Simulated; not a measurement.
**Band extrema and thermoelectric coefficients of GaAs (3C polytype, cell built by hand)**

How do electrons and holes move in GaAs (3C polytype, cell built by hand)? Find the band edges, their curvature and the transport coefficients against doping.

Calculated with an electronic-structure code; DFT r2SCAN, scalar-relativistic, plane waves, PAW; PAW set soft_1.

Experimental background.

“Investigation of Radiation Effect on Structural and Optical Properties of GaAs under High-Energy Electron Irradiation” (2022, pmc:9457441) reports for GaAs, zincblende, by high-resolution XRD, reciprocal space mapping (commercial semi-insulating (001) wafer, relaxed): lattice constant a (cubic a from (004) reciprocal space maps; peak position was aligned …) 5.653 Å [Peak position aligned to 66.049 deg for all samples, so the value is effectively fixed by …].

“Evidence of valence band perturbations in GaAsN/GaAs(001): A combined variable-angle spectroscopic ellipsometry and modulated photoreflectance investigation” (2008, arxiv:0805.2212) reports for GaAs, zincblende, by modulated photoreflectance, low-field lineshape fit (semi-insulating GaAs(001) reference substrate, 300 K): band gap (direct gap E0 at Gamma from PR) 1.418 ± 0.005 eV.

## 1. The starting structure

Symmetry: F-43m, No. 216, cubic system. Conventional cell: a = 5.654 Å, b = 5.654 Å, c = 5.654 Å, α = 90.00°, β = 90.00°, γ = 90.00°. Nearest to Ga lie 4 As at 2.45 Å. Nearest to As lie 4 Ga at 2.45 Å. Farther neighbours are not listed.

Coordinates:

```cif
data_structure
_symmetry_space_group_name_H-M 'P 1'
_symmetry_Int_Tables_number 1
_cell_length_a 3.9980
_cell_length_b 3.9980
_cell_length_c 3.9980
_cell_angle_alpha 60.000
_cell_angle_beta 60.000
_cell_angle_gamma 60.000
_cell_volume 45.19
loop_
_atom_site_label
_atom_site_type_symbol
_atom_site_fract_x
_atom_site_fract_y
_atom_site_fract_z
_atom_site_occupancy
Ga1 Ga 0.00000 0.00000 0.00000 1
As2 As 0.75000 0.75000 0.75000 1
```

## 2. A first look on a coarse mesh

A coarse mesh with broad smearing shows cheaply whether there is a gap and how far the cell is from rest. The later settings follow from it.

Input file input.yaml:

```yaml
crystal:
  lattice:
    - [0.0, 2.827013, 2.827013]
    - [2.827013, 0.0, 2.827013]
    - [2.827013, 2.827013, 0.0]
  atoms:
    - { symbol: Ga, position: [0.0, 0.0, 0.0] }
    - { symbol: As, position: [0.75, 0.75, 0.75] }
kpoints:
  mp_grid: { grid: [6, 6, 6] }
hamiltonian:
  xc: r2scan
  pseudopotentials: { kind: paw, paw: { folder: soft_1 } }
scf:
  occupations: { method: gaussian, width: 0.1 }
output:
  forces: true
  stress: true
  eigenvalues: true
```

Launch:

```console
$ dft run input.yaml --threads 4 --pin off --max-ram 9216MiB --backend cpu --events-out ev --progress --plain --runs-dir out
```

Numbers of over 12 decimals in the logs are rounded to 6 here.

What it wrote:

```text
Engine: dft, x86_64-unknown-linux-gnu
Pseudopotentials: kind: paw
Pseudopotential: Ga, paw, valence charge 13, recommended cutoff 500 eV (meta_gga), soft_1/Ga.paw
Pseudopotential: As, paw, valence charge 15, recommended cutoff 500 eV (meta_gga), soft_1/As.paw
Functional definition: r2SCAN
  parameter k0 = 0.174
  parameter k1 = 0.065
  parameter a1 = 4.9479
  exchange = r2scan_x(k0 = k0, k1 = k1, a1 = a1)
  correlation = r2scan_c
Crystal: 2 atoms, lattice volume = 45.187 Å³
Basis set: ecut = 500 eV, 1139 PW (Γ), exchange–correlation on 120×120×120 points (64 copies of the dense FFT grid, shifted against one another)
Bands: 18, of which v1, the nominal top of the filled ones, is band 14 counted from 1 (13 counted from 0)
Symmetry: 24 space group operations
Space group: F-43m (ITA 216), of the structure as read, at distance tolerance 3.6e-5 Å
k-points: 16 of 216 (time reversal used)
Non-local potential: Ga, projectors of the file, l = 0: 2, l = 1: 2, l = 2: 3, l = 3: 1
Non-local potential: As, projectors of the file, l = 0: 2, l = 1: 2, l = 2: 3, l = 3: 1
PAW form: soft (Blöchl's): semilocal exchange-correlation on the pseudo side does not see the compensation charge
PAW frozen core: Ga, regenerated for the run's functional (the file was generated under x = pbe(κ = 0.804, μ = 0.219515), c = pbe(β = 0.066725))
PAW frozen core: As, regenerated for the run's functional (the file was generated under x = pbe(κ = 0.804, μ = 0.219515), c = pbe(β = 0.066725))
PAW one-centre angular grid: Ga, 590 points (default); XC on 160 Gauss nodes
PAW one-centre angular grid: As, 590 points (default); XC on 160 Gauss nodes
Initial density: superposition of atomic densities (chi_scale 0.1, normalization cell, long waves kept (reshape's long-wave potential 0.00 eV rms))
Initial wavefunctions: pseudopotential atomic-orbital guess
Functional: x = r2scan, c = r2scan; τ floored in thin density (d = 2e-4 eV/Å³)
iter 1 solved again at ethr=2.05e-3 eV; its pass at ethr=3.10e-3 eV (dr2=5.74e-1 eV) is discarded
SCF iter   1: F=—  HF=-8655.750256 eV  |F-HF|=—  |Δ(HF+E_count)|=         —  Δρ=4.94e-2  dr2=5.76e-1  dr2_τ=5.75e-3  ethr=2.05e-3  ⟨swp⟩=1.0  Hψ=1825  notcnv=0
preconditioner: auto → none  [insulator: Δε(μ)=0.836 eV  Ē_g=16.581 eV  σ=0.100 eV  W_gap=1.00  n_scr=14 (ndim 8)  ℏωp=23.4 eV  f_vac=0.001  D(μ)=0.00/eV (n_scr^D=0)  ε∞_Penn≈3.0]
SCF iter   2: F=—  HF=-8655.748281 eV  |F-HF|=—  |Δ(HF+E_count)|=   1.98e-3  Δρ=2.16e-2  dr2=1.08e-1  dr2_τ=6.69e-4  ethr=2.05e-3  ⟨swp⟩=3.2  Hψ=500  notcnv=0
SCF iter   3: F=—  HF=-8655.763201 eV  |F-HF|=—  |Δ(HF+E_count)|=   1.49e-2  Δρ=7.20e-3  dr2=1.30e-2  dr2_τ=1.43e-4  ethr=3.87e-4  ⟨swp⟩=2.1  Hψ=497  notcnv=0
SCF iter   4: F=—  HF=-8655.752786 eV  |F-HF|=—  |Δ(HF+E_count)|=   1.04e-2  Δρ=7.92e-4  dr2=1.10e-4  dr2_τ=3.75e-6  ethr=4.63e-5  ⟨swp⟩=2.1  Hψ=505  notcnv=0
SCF iter   5: F=—  HF=-8655.752823 eV  |F-HF|=—  |Δ(HF+E_count)|=   3.67e-5  Δρ=3.06e-4  dr2=1.69e-5  dr2_τ=5.19e-7  ethr=3.94e-7  ⟨swp⟩=2.0  Hψ=512  notcnv=0
SCF iter   6: F=—  HF=-8655.752834 eV  |F-HF|=—  |Δ(HF+E_count)|=   1.07e-5  Δρ=5.50e-5  dr2=6.07e-7  dr2_τ=1.04e-8  ethr=6.02e-8  ⟨swp⟩=2.9  Hψ=510  notcnv=0
SCF iter   7: F=-8655.752834 eV  HF=-8655.752834 eV  |F-HF|=1.42e-8  |Δ(HF+E_count)|=   5.44e-7  Δρ=8.61e-6  dr2=2.44e-8  dr2_τ=8.17e-10  ethr=3.57e-10  ⟨swp⟩=6.0  Hψ=1325  notcnv=0
SCF 1 converged in 7 iterations: F = -8655.752834 eV  dr2 = 2.44e-8
  greatest PAW one-centre occupation: 0.999 electrons in one spin orbital (limit 2), on the As atom at site 1 (counted from 0), in its partial waves of l = 2
SCF converged after 7 iterations
Free energy (F): -8655.752834 eV
Harris-Foulkes:  -8655.752834 eV  (|F-HF|=1.42e-8)
Internal energy: -8655.752834 eV  (E = F + TS)
E sigma→0 (E₀):  -8655.752834 eV
Fermi energy:    8.193727 eV
--- Per-component energies (eV) ---
  E_band       = -338.362406
  E_kinetic    = 209.039966
  E_local      = -3661.509264  (includes V_loc(G=0)·N_el)
  E_nonlocal   = -484.052892
  E_hartree    = 2136.456838
  E_xc         = -123.632504
  E_vxc        = -136.026687  (∫ρ·V_xc dr)
  E_paw        = -4031.372386  (= ΣΔE_a)
  E_vpaw       = -545.848070  (= ΣTr[D̂ρ^β])
  E_aug_tail   = 0.000051  (compensation charges beyond the density's cutoff)
  E_vtau       = 7.120848  (kinetic-family band-sum trace: ∫τ·v_τ [+ j·A + Jᵃ·Aᵃ] dr)
  E_ewald      = -2698.572183
  E_core_change = -2.110460  (= ΣΔE_core)
  E_smearing   = -0.000000  (= −TS)
  E_closure    = -0.000000  (closes the sum)
  Σ components = -8655.752834   (vs F -8655.752834, Δ=0.00e0)
--- Forces (eV/Å), atoms counted from 1 ---
  atom   1  Ga     0.00000000    -0.00000000    -0.00000000
  atom   2  As     0.00000000     0.00000000     0.00000000
  max |Σ_I F_I| component: 2.52e-17 eV/Å
--- Stress (GPa, compression-positive) ---
        0.438400      -0.000000      -0.000000
        0.000000       0.438400       0.000000
        0.000000       0.000000       0.438400
  P = ⅓ Tr σ = 0.4384 GPa (4.384 kbar)
--- Band table (eV; the first three rows and the last of 16) ---
  k-point 0: bands = [... 10 lower, -5.5227, 7.6799, 7.6799, 7.6799, 8.6969, 11.7295, 11.7295, 11.7295]
  k-point 1: bands = [... 10 lower, -5.1849, 4.9904, 7.2884, 7.2884, 9.7080, 12.2987, 12.2987, 12.7901]
  k-point 2: bands = [... 10 lower, -4.3166, 2.1930, 6.7204, 6.7204, 9.2762, 12.7382, 12.7382, 15.4795]
  k-point 15: bands = [... 10 lower, -2.8521, 0.8415, 4.2340, 4.3886, 11.2966, 11.4891, 15.3323, 15.6245]
```

Run time: 3.2 s. Hardware: 4 threads of Intel Xeon at 2.50GHz (Skylake/Cascade Lake), shared host; peak memory 0.46 GiB; 8.4 s of CPU time.

Numbers from this step:

- free energy: -8655.7528 eV
- pressure: 0.4384 GPa
- energy per atom: -4327.8764 eV
- volume per atom: 22.59 Å³/atom
- VBM k: 0, 0, 0
- CBM k: 0, 0, 0
- gap on the ground-state mesh: 1.017 eV
- direct gap on the ground-state mesh: 1.017 eV

The cell starts near rest (0.4 GPa), and the mesh shows a gap of 1.02 eV.

## 3. Relaxation

Gaps and masses hang on the geometry, which is therefore relaxed at this level first.

input.yaml, the sections that differ from step 2:

```yaml
kpoints:
  mp_grid: { grid: [8, 8, 8] }
scf:
  occupations: { method: gaussian, width: 0.02 }
output:
  forces: true
  stress: true
  eigenvalues: true
  write_density: true
  write_potential: true
  elf: true
  volumetric_format: npy
relax:
  adjacent_minimum: "off"
  f_tol: 0.005
  max_steps: 80
  cell: { stress_tol: 0.05 }
# crystal, hamiltonian: as in step 2
```

What it wrote:

```text
[...]
Crystal: 2 atoms, lattice volume = 45.187 Å³
Basis set: ecut = 500 eV, 1139 PW (Γ), exchange–correlation on 120×120×120 points (64 copies of the dense FFT grid, shifted against one another)
Bands: 18, of which v1, the nominal top of the filled ones, is band 14 counted from 1 (13 counted from 0)
Symmetry: 24 space group operations
[...]
k-points: 29 of 512 (time reversal used)
[...]
SCF iter   7: F=-8655.769732 eV  HF=-8655.769732 eV  |F-HF|=1.73e-8  |Δ(HF+E_count)|=   5.19e-7  Δρ=8.86e-6  dr2=2.84e-8  dr2_τ=8.73e-10  ethr=3.57e-10  ⟨swp⟩=9.3  Hψ=3942  notcnv=0
SCF 1 converged in 7 iterations: F = -8655.769732 eV  dr2 = 2.84e-8
[...]
relax step   1: F+E_penalty+E_count = -8655.76973161 eV  Δ(F+E_penalty+E_count) = +0.000e0 eV  max|allowed force component| = 6.072e-18 eV/Å  Δτ_max = 0.0000 Å  P = +0.441 GPa  Ω = 45.187 Å³  (7 SCF iters, dr2 threshold 1.00e-7 eV, accepted)
Crystal: 2 atoms, lattice volume = 45.421 Å³
[...]
SCF iter   4: F=-8655.770037 eV  HF=-8655.770037 eV  |F-HF|=8.47e-8  |Δ(HF+E_count)|=   1.18e-7  Δρ=1.95e-5  dr2=1.76e-7  dr2_τ=3.60e-9  ethr=7.14e-10  ⟨swp⟩=6.2  Hψ=3370  notcnv=0
SCF 2 converged in 4 iterations: F = -8655.770037 eV  dr2 = 1.76e-7
relax step   2: F+E_penalty+E_count = -8655.77003654 eV  Δ(F+E_penalty+E_count) = -3.049e-4 eV  max|allowed force component| = 6.288e-18 eV/Å  Δτ_max = 0.0000 Å  P = +0.059 GPa  Ω = 45.421 Å³  energy of the carried Pulay correction = -5.897e-5 eV  (4 SCF iters, dr2 threshold 2.00e-7 eV, accepted)
Crystal: 2 atoms, lattice volume = 45.457 Å³
[...]
SCF iter   4: F=-8655.770034 eV  HF=-8655.770034 eV  |F-HF|=1.70e-9  |Δ(HF+E_count)|=   2.05e-8  Δρ=3.82e-6  dr2=3.55e-9  dr2_τ=1.01e-10  ethr=3.07e-11  ⟨swp⟩=5.0  Hψ=2981  notcnv=0
SCF 3 converged in 4 iterations: F = -8655.770034 eV  dr2 = 3.55e-9
relax step   3: F+E_penalty+E_count = -8655.77003418 eV  Δ(F+E_penalty+E_count) = +2.354e-6 eV  max|allowed force component| = 1.417e-17 eV/Å  Δτ_max = 0.0000 Å  P = +0.001 GPa  Ω = 45.457 Å³  energy of the carried Pulay correction = -6.804e-5 eV  (4 SCF iters, dr2 threshold 8.58e-9 eV, accepted)
[...]
SCF iter   5: F=-8655.770116 eV  HF=-8655.770116 eV  |F-HF|=3.64e-12  |Δ(HF+E_count)|=  5.46e-12  Δρ=7.19e-8  dr2=4.37e-12  dr2_τ=3.22e-14  ethr=1.00e-12  ⟨swp⟩=5.3  Hψ=2136  notcnv=0
SCF 4 converged in 5 iterations: F = -8655.770116 eV  dr2 = 4.37e-12
relax step   4: F+E_penalty+E_count = -8655.77011574 eV  Δ(F+E_penalty+E_count) = -8.155e-5 eV  max|allowed force component| = 1.417e-17 eV/Å  Δτ_max = 0.0000 Å  P = +0.002 GPa  Ω = 45.457 Å³  stress off target by 1.88e-3 GPa  SCF on the basis re-selected at this cell (its energy is not comparable with the rows above)  (5 SCF iters)
basis re-selected at this cell: Δ(F+E_penalty+E_count) = -8.155e-5 eV, ΔP = +0.001 GPa vs the last step (what re-selecting the basis moved, of the pressure what is left beyond the Pulay correction that the steps carried, after the strain that the cell walked since its last selection, with what the two solves' SCF thresholds leave and, on support functions, any second-order correction that the steps lacked; it is no m [...]
SCF converged after 5 iterations
Free energy (F): -8655.770116 eV
[...]
Internal energy: -8655.770116 eV  (E = F + TS)
E sigma→0 (E₀):  -8655.770116 eV
Fermi energy:    8.079608 eV
[...]
--- Stress (GPa, compression-positive) ---
        0.001882      -0.000000       0.000000
        0.000000       0.001882       0.000000
        0.000000       0.000000       0.001882
  P = ⅓ Tr σ = 0.0019 GPa (0.019 kbar)
--- Band table (eV; the first three rows and the last of 29) ---
  k-point 0: bands = [... 10 lower, -5.5645, 7.5944, 7.5944, 7.5944, 8.5643, 11.6458, 11.6458, 11.6458]
  k-point 1: bands = [... 10 lower, -5.3736, 5.6877, 7.3545, 7.3545, 9.5534, 12.0043, 12.0043, 12.1603]
  k-point 2: bands = [... 10 lower, -4.8423, 3.4219, 6.9004, 6.9004, 9.4111, 12.5442, 12.5442, 14.0293]
  k-point 28: bands = [... 10 lower, -2.9086, 0.8395, 3.9840, 4.1918, 12.6009, 12.6619, 13.4951, 14.0879]
--- Relaxed structure (3 steps of the walk, 3 accepted, 1 SCFs on fresh bases) ---
  F+E_penalty+E_count = -8655.77011574 eV   max|allowed force component| = 1.417e-17 eV/Å   (the final SCF, on the basis selected at the relaxed cell)
  cell:  # Å, volume = 45.4575 Å³
    - [0, 2.832642, 2.832642]
    - [2.832642, 0, 2.832642]
    - [2.832642, 2.832642, 0]
  atoms:
    - { symbol: Ga, position: [0, 0, 0] }
    - { symbol: As, position: [0.75, 0.75, 0.75] }
```

Elapsed: 16 s, on 4 threads; peak memory 0.52 GiB.

Step by step:

```csv
step,energy less that of the first step (eV),largest force component (eV/Å),pressure (GPa),volume (Å³)
1,0.0000,0.0000,0.44,45.19
2,-0.0003,0.0000,0.06,45.42
3,-0.0003,0.0000,0.00,45.46
4*,-0.0004,0.0000,0.00,45.46
```

Relaxation steps marked * repeat the geometry before them on a plane-wave basis chosen anew for their cell, so energy and pressure can jump there.

Forces are held to the 24 operations that the run works with; a distortion that breaks them can't arise in this run.

```csv
"conventional cell, symmetrised",before,after,change
a (Å),5.654,5.665,+0.2 %
b (Å),5.654,5.665,+0.2 %
c (Å),5.654,5.665,+0.2 %
volume (Å³/atom),22.59,22.73,+0.6 %
```

The relaxed structure:

```
Ga As
1.0
     0.00000    2.83264    2.83264
     2.83264    0.00000    2.83264
     2.83264    2.83264    0.00000
Ga As
1 1
Direct
  0.00000 0.00000 0.00000
  0.75000 0.75000 0.75000
```

Numbers from this step:

| Quantity | Value |
| --- | --- |
| free energy | -8655.7701 eV |
| pressure | 0.001882 GPa |
| energy per atom | -4327.8851 eV |
| volume per atom | 22.73 Å³/atom |
| gap on the ground-state mesh | 0.9699 eV |
| direct gap on the ground-state mesh | 0.9699 eV |

Valence density in the ac plane of a cell with a along [110], b along [-110] and c along [001] of the cube at fractional y = 0.000, with atoms of Ga and As within 0.2 Å of it. It is the smooth field of the valence electrons, not physical close to the nuclei.

Values in e/Å³, 8 rows by 16 columns, each cell a mean:
```
10  1  0  0  0  0  0  6 10  1  0  0  0  0  0  6
 0  0  0  0  0  0  0  0  0  0  0  0  0  0  0  0
 0  0  0  0  0  0  0  0  0  0  0  0  0  0  0  0
 0  0  0  0  0  0  0  0  0  0  0  0  0  0  0  0
 0  0  0  0  1  0  0  0  0  0  0  0  1  0  0  0
 0  0  1 11 18  2  0  0  0  0  1 11 18  2  0  0
 0  0  1  7 11  1  0  0  0  0  1  7 11  1  0  0
18  1  0  0  0  0  1 10 18  1  0  0  0  0  1 10
```
Columns run along a (8.0 Å), rows up along c (5.7 Å), edges of the conventional cell, whose origin can differ from the input's. Atoms in or near the plane, at fractional coordinates: Ga at (0.50, 0.00), Ga at (0.00, 0.00), As at (0.75, 0.25), As at (0.25, 0.25).

Electrostatic potential energy in the ac plane of a cell with a along [110], b along [-110] and c along [001] of the cube at fractional y = 0.000, with atoms of Ga and As within 0.2 Å of it. With pseudopotentials it is smooth inside the atoms' cores, unlike the true potential.

Values in eV, 8 rows by 16 columns, each cell a mean:
```
24  2  6 10 11  9  0 18 24  2  6 10 11  9  0 18
 4  7 10 11 11 11  8  5  4  7 10 11 11 11  8  5
11 11 11 11 11 11 11 11 11 11 11 11 11 11 11 11
12 12 11 11 10 11 11 12 12 12 11 11 10 11 11 12
12 11  7  0 -1  4 10 11 12 11  7  0 -1  4 10 11
10  8 -5 12 21 -5  5 10 10  8 -5 12 21 -5  5 10
 2  3 -4  5 11 -5  3  2  2  3 -4  5 11 -5  3  2
34  5  4  4  3  5  0 27 34  5  4  4  3  5  0 27
```
Columns run along a (8.0 Å; values clipped at the 3rd and 97th percentile), rows up along c (5.7 Å), edges of the conventional cell, whose origin can differ from the input's. Atoms in or near the plane, at fractional coordinates: Ga at (0.50, 0.00), Ga at (0.00, 0.00), As at (0.75, 0.25), As at (0.25, 0.25).

ELF in the ac plane of a cell with a along [110], b along [-110] and c along [001] of the cube at fractional y = 0.000, with atoms of Ga and As within 0.2 Å of it. It is the smooth field of the valence electrons, not physical close to the nuclei.

Ten even steps from '_' (0.01) to '@' (0.76), each cell a mean:
```
__..----------==--::____..----------==--::__
::::::::..__....::::::::::::::..__....::::::
----::..________::--------::..________::----
--::..__________..::::--::..__________..::::
..__________________....__________________..
____________________________________________
______..::--::..____________..::--::..______
____..==**##**++::________..==**##**++::____
__..==**%%%%%%##++::____..==**%%%%%%##++::__
__::**##**++**####==..__::**##**++**####==..
::++%%##==..::**%%**--::++%%##==..::**%%**--
--**@@%%==..::##@@%%==--**@@%%==..::##@@%%==
--==%%@@##++**@@@@**----==%%@@##++**@@@@**--
..::++@@@@%%%%@@##--....::++@@@@%%%%@@##--..
....--**########==::__....--**########==::__
```
Columns run along a (8.0 Å), rows up along c (5.7 Å), edges of the conventional cell, whose origin can differ from the input's. Atoms in or near the plane, at fractional coordinates: Ga at (0.50, 0.00), Ga at (0.00, 0.00), As at (0.75, 0.25), As at (0.25, 0.25).

(Continued in part 2 of 3.)

[Launcher and loader lines and one remark on files are left out of these logs.]

[Logs are printed without paths, hosts, clocks, repeated set-up lines and the standing remarks that a program may print on its own settings, such as how far it seeks lower states.]

[Hosts, paths, dates, database ids (printed as entryN), source tags and the programs' standing remarks are cut or masked in the printed files.]
